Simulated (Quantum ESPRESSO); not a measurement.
# AlN (F-43m): zone-centre phonons, part 2 of 2

Aim: the zone-centre modes of AlN (F-43m).

Quantum ESPRESSO 7.5; DFT LDA, scalar-relativistic, plane waves, PseudoDojo norm-conserving pseudopotentials.

So far. Step 2 (A probe with smearing): A gap of 3.3 eV opens on this mesh, so the crystal is taken as an insulator; the start stands at -4.8 GPa. Step 4 (Ground state): The cell stands at 0.017 GPa, close enough for phonons. The relaxed cell has a = 4.333 Å (conventional setting).

## 5. Zone-centre response

At q = 0 one unit cell holds all displacements; symmetry groups them into irreducible representations that are solved one by one. The response to a field gives ε∞ and the Born charges, which polar modes need.

Contents of ph.in:

```
phonons
&INPUTPH
  prefix = 'x'
  outdir = './tmp'
  fildyn = 'g.dyn'
  tr2_ph = 1.0d-18
  epsil  = .true.
/
0.000000000000 0.000000000000 0.000000000000
```

Run with:

```sh
> OMP_NUM_THREADS=1 mpirun -n 4 ph.x -nk 4 -in ph.in > ph.out
```

The program printed:

```text
[banners, grids, parts of the stress and lines that vanish by symmetry left out]
[banner, memory and clock lines left out]
Program PHONON v.7.5

     ./tmp/x.save/

     IMPORTANT: XC functional enforced from input :
     Exchange-correlation= PW
                           (   1   4   0   0   0   0   0)
     Any further DFT definition will be discarded
     Please, verify this is what you really want

     G-vector sticks info

     Reading collected, re-writing distributed wavefunctions in ./tmp/

     Number and degeneracy of irreps per q-point
       N         xq(1)         xq(2)         xq(3)   N irreps
       1   0.000000000   0.000000000   0.000000000       2
        3   3

     Calculation of q =    0.0000000   0.0000000   0.0000000

     phonons

     bravais-lattice index     =            2
     lattice parameter (alat)  =       8.1882  a.u.
     unit-cell volume          =     137.2466 (a.u.)^3
     number of atoms/cell      =            2
     number of atomic types    =            2
     kinetic-energy cut-off    =      92.0000  Ry
     charge density cut-off    =     368.0000  Ry
     convergence threshold     =      1.0E-18
     beta                      =       0.7000
     number of iterations used =            4
     Exchange-correlation= PW
                           (   1   4   0   0   0   0   0)

     celldm(1)=    8.18818  celldm(2)=    0.00000  celldm(3)=    0.00000
     celldm(4)=    0.00000  celldm(5)=    0.00000  celldm(6)=    0.00000

     crystal axes: (cart. coord. in units of alat)
               a(1) = ( -0.5000  0.0000  0.5000 )
               a(2) = (  0.0000  0.5000  0.5000 )
               a(3) = ( -0.5000  0.5000  0.0000 )

     reciprocal axes: (cart. coord. in units 2 pi/alat)
               b(1) = ( -1.0000 -1.0000  1.0000 )
               b(2) = (  1.0000  1.0000  1.0000 )
               b(3) = ( -1.0000  1.0000 -1.0000 )

     Atoms inside the unit cell:

     Cartesian axes

     site n.  atom      mass           positions (alat units)
        1  Al     26.9815   tau(    1) = (    0.00000    0.00000    0.00000  )
        2  N      14.0070   tau(    2) = (   -0.75000    0.75000    0.75000  )

     Computing dynamical matrix for
                    q = (   0.0000000   0.0000000   0.0000000 )

     25 Sym.Ops. (with q -> -q+G )

     G cutoff =  624.9746  (  16361 G-vectors)     FFT grid: ( 36, 36, 36)
     number of k points=    29
                       cart. coord. in units 2pi/alat
        k(    1) = (   0.0000000   0.0000000   0.0000000), wk =   0.0039062
        k(    2) = (  -0.1250000   0.1250000  -0.1250000), wk =   0.0312500
        k(    3) = (  -0.2500000   0.2500000  -0.2500000), wk =   0.0312500
        [... further k-points left out ...]

     PseudoPot. # 1 for Al read from file:
     ./pseudo/Al.upf
     Pseudo is Norm-conserving + core correction, Zval =  3.0
     Using radial grid of 1854 points,  6 beta functions with:
                l(1) =   0
                l(2) =   0
                l(3) =   1
                l(4) =   1
                l(5) =   2
                l(6) =   2

     PseudoPot. # 2 for N  read from file:
     ./pseudo/N.upf
     Pseudo is Norm-conserving + core correction, Zval =  5.0
     Using radial grid of 1058 points,  4 beta functions with:
                l(1) =   0
                l(2) =   0
                l(3) =   1
                l(4) =   1

     Mode symmetry, T_d (-43m)  point group:

     Electric field:
     Dielectric constant
     Born effective charges as d Force / d E

     Atomic displacements:
     There are    2 irreducible representations

     Representation     1      3 modes -  To be done

     Representation     2      3 modes -  To be done

     Alpha used in Ewald sum =   2.8000

     Electric Fields Calculation

      iter #   1   av.it.:   6.7
      thresh= 1.000E-02 alpha_mix =  0.700 |ddv_scf|^2 =  2.534E-08

      iter #   2   av.it.:  11.9
      thresh= 1.592E-05 alpha_mix =  0.700 |ddv_scf|^2 =  2.124E-10

      iter #   3   av.it.:  12.3
      thresh= 1.458E-06 alpha_mix =  0.700 |ddv_scf|^2 =  1.589E-11

      iter #   4   av.it.:  12.3
      thresh= 3.986E-07 alpha_mix =  0.700 |ddv_scf|^2 =  1.491E-13

      iter #   5   av.it.:  11.4
      thresh= 3.861E-08 alpha_mix =  0.700 |ddv_scf|^2 =  2.550E-16

      iter #   6   av.it.:  12.2
      thresh= 1.597E-09 alpha_mix =  0.700 |ddv_scf|^2 =  1.864E-18

      iter #   7   av.it.:  12.4
      thresh= 1.365E-10 alpha_mix =  0.700 |ddv_scf|^2 =  2.016E-20

     End of electric fields calculation

          Dielectric constant in cartesian axis

          (       4.500016576       0.000000000      -0.000000000 )
          (      -0.000000000       4.500016576      -0.000000000 )
          (      -0.000000000      -0.000000000       4.500016576 )

          Effective charges (d Force / dE) in cartesian axis without acoustic sum rule applied (asr)

           atom    1  Al    Mean Z*:        2.52837
      Ex  (        2.52837        0.00000       -0.00000 )
      Ey  (        0.00000        2.52837       -0.00000 )
      Ez  (       -0.00000       -0.00000        2.52837 )
           atom    2  N     Mean Z*:       -2.53148
      Ex  (       -2.53148       -0.00000       -0.00000 )
      Ey  (        0.00000       -2.53148        0.00000 )
      Ez  (        0.00000        0.00000       -2.53148 )

          Effective charges Sum: Mean:       -0.00311
             -0.00311        0.00000       -0.00000
             -0.00000       -0.00311        0.00000
             -0.00000        0.00000       -0.00311

          Effective charges (d Force / dE) in cartesian axis with asr applied:
           atom    1  Al    Mean Z*:        2.52993
      E*x (        2.52993        0.00000        0.00000 )
      E*y (        0.00000        2.52993       -0.00000 )
      E*z (       -0.00000       -0.00000        2.52993 )
           atom    2  N     Mean Z*:       -2.52993
      E*x (       -2.52993       -0.00000       -0.00000 )
      E*y (       -0.00000       -2.52993        0.00000 )
      E*z (        0.00000        0.00000       -2.52993 )

     Representation #   1 modes #   1   2   3

     Self-consistent Calculation

      iter #   1   av.it.:   8.0
      thresh= 1.000E-02 alpha_mix =  0.700 |ddv_scf|^2 =  5.681E-07

      iter #   2   av.it.:  12.4
      thresh= 7.537E-05 alpha_mix =  0.700 |ddv_scf|^2 =  5.323E-09

      iter #   3   av.it.:  12.4
      thresh= 7.296E-06 alpha_mix =  0.700 |ddv_scf|^2 =  8.194E-11

      iter #   4   av.it.:  12.5
      thresh= 9.052E-07 alpha_mix =  0.700 |ddv_scf|^2 =  7.449E-13

      iter #   5   av.it.:  12.3
      thresh= 8.631E-08 alpha_mix =  0.700 |ddv_scf|^2 =  1.886E-15

      iter #   6   av.it.:  12.2
      thresh= 4.343E-09 alpha_mix =  0.700 |ddv_scf|^2 =  1.883E-17

      iter #   7   av.it.:  12.3
      thresh= 4.340E-10 alpha_mix =  0.700 |ddv_scf|^2 =  2.084E-19

     End of self-consistent calculation

     Convergence has been achieved

     Representation #   2 modes #   4   5   6

     Self-consistent Calculation

      iter #   1   av.it.:   5.8
      thresh= 1.000E-02 alpha_mix =  0.700 |ddv_scf|^2 =  3.421E-09

      iter #   2   av.it.:  12.6
      thresh= 5.849E-06 alpha_mix =  0.700 |ddv_scf|^2 =  2.193E-10

      iter #   3   av.it.:  12.2
      thresh= 1.481E-06 alpha_mix =  0.700 |ddv_scf|^2 =  3.766E-12

      iter #   4   av.it.:  12.4
      thresh= 1.941E-07 alpha_mix =  0.700 |ddv_scf|^2 =  3.215E-14

      iter #   5   av.it.:  12.9
      thresh= 1.793E-08 alpha_mix =  0.700 |ddv_scf|^2 =  1.587E-16

      iter #   6   av.it.:  12.8
      thresh= 1.260E-09 alpha_mix =  0.700 |ddv_scf|^2 =  6.140E-18

      iter #   7   av.it.:  12.6
      thresh= 2.478E-10 alpha_mix =  0.700 |ddv_scf|^2 =  1.800E-20

     End of self-consistent calculation

     Convergence has been achieved

     Number of q in the star =    1
     List of q in the star:
          1   0.000000000   0.000000000   0.000000000

          Dielectric constant in cartesian axis

          (       4.500016576       0.000000000      -0.000000000 )
          (      -0.000000000       4.500016576      -0.000000000 )
          (      -0.000000000      -0.000000000       4.500016576 )

          Effective charges (d Force / dE) in cartesian axis without acoustic sum rule applied (asr)

           atom    1  Al    Mean Z*:        2.52837
      Ex  (        2.52837        0.00000       -0.00000 )
      Ey  (        0.00000        2.52837       -0.00000 )
      Ez  (       -0.00000       -0.00000        2.52837 )
           atom    2  N     Mean Z*:       -2.53148
      Ex  (       -2.53148       -0.00000       -0.00000 )
      Ey  (        0.00000       -2.53148        0.00000 )
      Ez  (        0.00000        0.00000       -2.53148 )

          Effective charges Sum: Mean:       -0.00311
             -0.00311        0.00000       -0.00000
             -0.00000       -0.00311        0.00000
             -0.00000        0.00000       -0.00311

          Effective charges (d Force / dE) in cartesian axis with asr applied:
           atom    1  Al    Mean Z*:        2.52993
      E*x (        2.52993        0.00000        0.00000 )
      E*y (        0.00000        2.52993       -0.00000 )
      E*z (       -0.00000       -0.00000        2.52993 )
           atom    2  N     Mean Z*:       -2.52993
      E*x (       -2.52993       -0.00000       -0.00000 )
      E*y (       -0.00000       -2.52993        0.00000 )
      E*z (        0.00000        0.00000       -2.52993 )

     Diagonalizing the dynamical matrix

     q = (    0.000000000   0.000000000   0.000000000 )

 **************************************************************************
     freq (    1) =       0.028379 [THz] =       0.946628 [cm-1]
     freq (    2) =       0.028379 [THz] =       0.946628 [cm-1]
     freq (    3) =       0.028379 [THz] =       0.946628 [cm-1]
     freq (    4) =      20.070952 [THz] =     669.494906 [cm-1]
     freq (    5) =      20.070952 [THz] =     669.494906 [cm-1]
     freq (    6) =      20.070952 [THz] =     669.494906 [cm-1]
 **************************************************************************

     Mode symmetry, T_d (-43m)  point group:

     freq (   1-   3) =          0.9  [cm-1]   --> T_2  G_15 P_4   I+R
     freq (   4-   6) =        669.5  [cm-1]   --> T_2  G_15 P_4   I+R
```

Elapsed: 31 s, on 4 MPI ranks of Arm Neoverse V1, shared host.

Numbers from this step:

* miss of the charge sum rule: 0.003110 e
* largest acoustic frequency at the zone centre before the sum rule: 0.95 cm⁻¹
* highest optical zone-centre mode (no LO-TO term): 669.5 cm⁻¹
* lowest optical zone-centre mode: 669.5 cm⁻¹
* mean high-frequency dielectric constant: 4.5
* largest Born charge in size (third of the trace): 2.531 e

Born charge (rows field, columns displacement), before the sum rule (e), principal values of the symmetric part by kind of site:

```csv
atom,atoms with these values,low,middle,high,mean
Al1,1,2.53,2.53,2.53,2.53
N2,1,-2.53,-2.53,-2.53,-2.53
```

In full for N2:

```
-2.53  0.00  0.00
 0.00 -2.53  0.00
 0.00  0.00 -2.53
```

High-frequency dielectric tensor:

```
4.50 0.00 0.00
0.00 4.50 0.00
0.00 0.00 4.50
```

The acoustic modes at Γ come out as far as 0.9 cm⁻¹ from zero, where they should vanish, a small numerical error; the Born charges miss their sum rule by 0.0031 e, which is good.

## 6. Modes with the sum rule

A rigid shift of the crystal must cost nothing, but grids and finite bases break this; the acoustic sum rule is imposed before the matrix is diagonalised again. With Born charges the intensities follow, and the static dielectric tensor.

Contents of dynmat.in:

```
&INPUT
  fildyn = 'g.dyn'
  asr    = 'simple'
  fileig = 'dynmat.eig'
  lperm  = .true.
/
```

Run with:

```sh
> dynmat.x -in dynmat.in > dynmat.out
```

The program printed:

```text
[banner, memory and clock lines left out]
Program DYNMAT v.7.5

     Reading Dynamical Matrix from file g.dyn
     ...Force constants read
     ...epsilon and Z* read
     A direction for q was not specified:TO-LO splitting will be absent

     Polarizability (A^3 units)
     multiply by 0.461537 for Clausius-Mossotti correction
         5.664546   -0.000000   -0.000000
         0.000000    5.664546   -0.000000
        -0.000000   -0.000000    5.664546

     IR activities are in (D/A)^2/amu units

# mode   [cm-1]    [THz]      IR
    1      0.00    0.0000    0.0000
    2      0.00    0.0000    0.0000
    3      0.00    0.0000    0.0000
    4    669.49   20.0709   16.0153
    5    669.49   20.0709   16.0153
    6    669.49   20.0709   16.0153

Electronic dielectric permittivity tensor (relative, adimensional)
         4.500017   -0.000000   -0.000000
         0.000000    4.500017   -0.000000
        -0.000000   -0.000000    4.500017

 ... with zone-center polar mode contributions
         8.247081    0.000000    0.000000
         0.000000    8.247081    0.000000
         0.000000    0.000000    8.247081
```

Elapsed: 0.45 s, on 1 thread.

This step gave:

```
mean static dielectric constant : 8.247
```

Unit eigenvectors of the mass-weighted matrix after the sum rule; no LO-TO term. The modes at Γ (shares of kinetic energy by element, %):

```csv
mode,frequency (cm⁻¹),symmetry,Al %,N %
1,0.0,acoustic,66,34
2,0.0,acoustic,66,34
3,0.0,acoustic,66,34
4,669.5,T2,34,66
5,669.5,T2,34,66
6,669.5,T2,34,66
```

Displacements in mode 4 (669.5 cm⁻¹), the largest set to 1:
```
Al1 -0.52  0.00  0.00
N2   1.00  0.00  0.00
```

Degenerate modes summed, no LO-TO term. Lines of the infrared spectrum (strongest = 100):

```csv
position (cm⁻¹),lines merged,label,"IR intensity, relative"
669,3,T2,100
```

Static dielectric tensor (ions relaxed, fixed cell):

```
8.25 0.00 0.00
0.00 8.25 0.00
0.00 0.00 8.25
```

The rule moves no optical mode by more than 0.1 cm⁻¹.

## 7. Modes along a direction of q (1 0 0)

A longitudinal polar mode sets up a macroscopic field that stiffens it; the term hangs on the direction from which q goes to zero.

Contents of dynmat.in:

```
&INPUT
  fildyn = 'g.dyn'
  asr    = 'simple'
  fileig = 'dynmat.eig'
  q(1)   = 1.0
  q(2)   = 0.0
  q(3)   = 0.0
/
```

Run with:

```sh
> dynmat.x -in dynmat.in > dynmat.out
```

The program printed:

```text
[banner, memory and clock lines left out]
Program DYNMAT v.7.5

     Reading Dynamical Matrix from file g.dyn
     ...Force constants read
     ...epsilon and Z* read

     Polarizability (A^3 units)
     multiply by 0.461537 for Clausius-Mossotti correction
         5.664546   -0.000000   -0.000000
         0.000000    5.664546   -0.000000
        -0.000000   -0.000000    5.664546

     IR activities are in (D/A)^2/amu units

# mode   [cm-1]    [THz]      IR
    1     -0.00   -0.0000    0.0000
    2      0.00    0.0000    0.0000
    3      0.00    0.0000    0.0000
    4    669.49   20.0709   16.0153
    5    669.49   20.0709   16.0153
    6    906.34   27.1713   16.0153
```

Run time: 0.45 s. Hardware: 1 thread.

Read from the output:

- highest mode moved by the LO-TO term: 906.3 cm⁻¹

Zone-centre frequencies as printed; negative means imaginary. Modes:

```csv
mode,frequency (cm⁻¹)
1,0
2,0
3,0
4,669.5
5,669.5
6,906.3
```

The field moves one mode, from 670 to 906 cm⁻¹; the others stay.

## 8. Summary of results

```
space group after relaxation                                           : F-43m
volume per atom                                                        : 10.2 Å³
gap on the k-mesh                                                      : 3.27 eV
highest optical zone-centre mode (no LO-TO term)                       : 669.5 cm⁻¹
highest mode moved by the LO-TO term                                   : 906.3 cm⁻¹
mean high-frequency dielectric constant                                : 4.5
largest Born charge in size (third of the trace)                       : 2.53 e
mean static dielectric constant                                        : 8.25
imaginary optical modes at the zone centre (no q mesh in this session) : none
```

What this shows: At the LDA level the optical modes of AlN (F-43m) at the zone centre (no LO-TO term) lie at 669 cm⁻¹. Along the directions run, the highest mode that the macroscopic field moves lies at 906 cm⁻¹. Lattice motion raises the mean dielectric constant from 4.5 to 8.247. The Born charge of Al is 2.528 e against a formal charge of +3, somewhat under it. The Lyddane-Sachs-Teller relation holds: (ωLO/ωTO)² is 1.83 and ε₀/ε∞ is 1.83. These are harmonic frequencies at zero temperature: anharmonic shifts and linewidths and thermal expansion are left out. The structure comes from a database and need not be the phase that is stable at ambient conditions.

[Host names and launcher messages were left out of these logs when they were recorded.]

[Logs are printed without paths, hosts, clocks, repeated set-up lines and the standing remarks that a program may print on its own settings, such as how far it seeks lower states.]

[Hosts, paths, dates, database ids (printed as entryN), source tags and the programs' standing remarks are cut or masked in the printed files.]
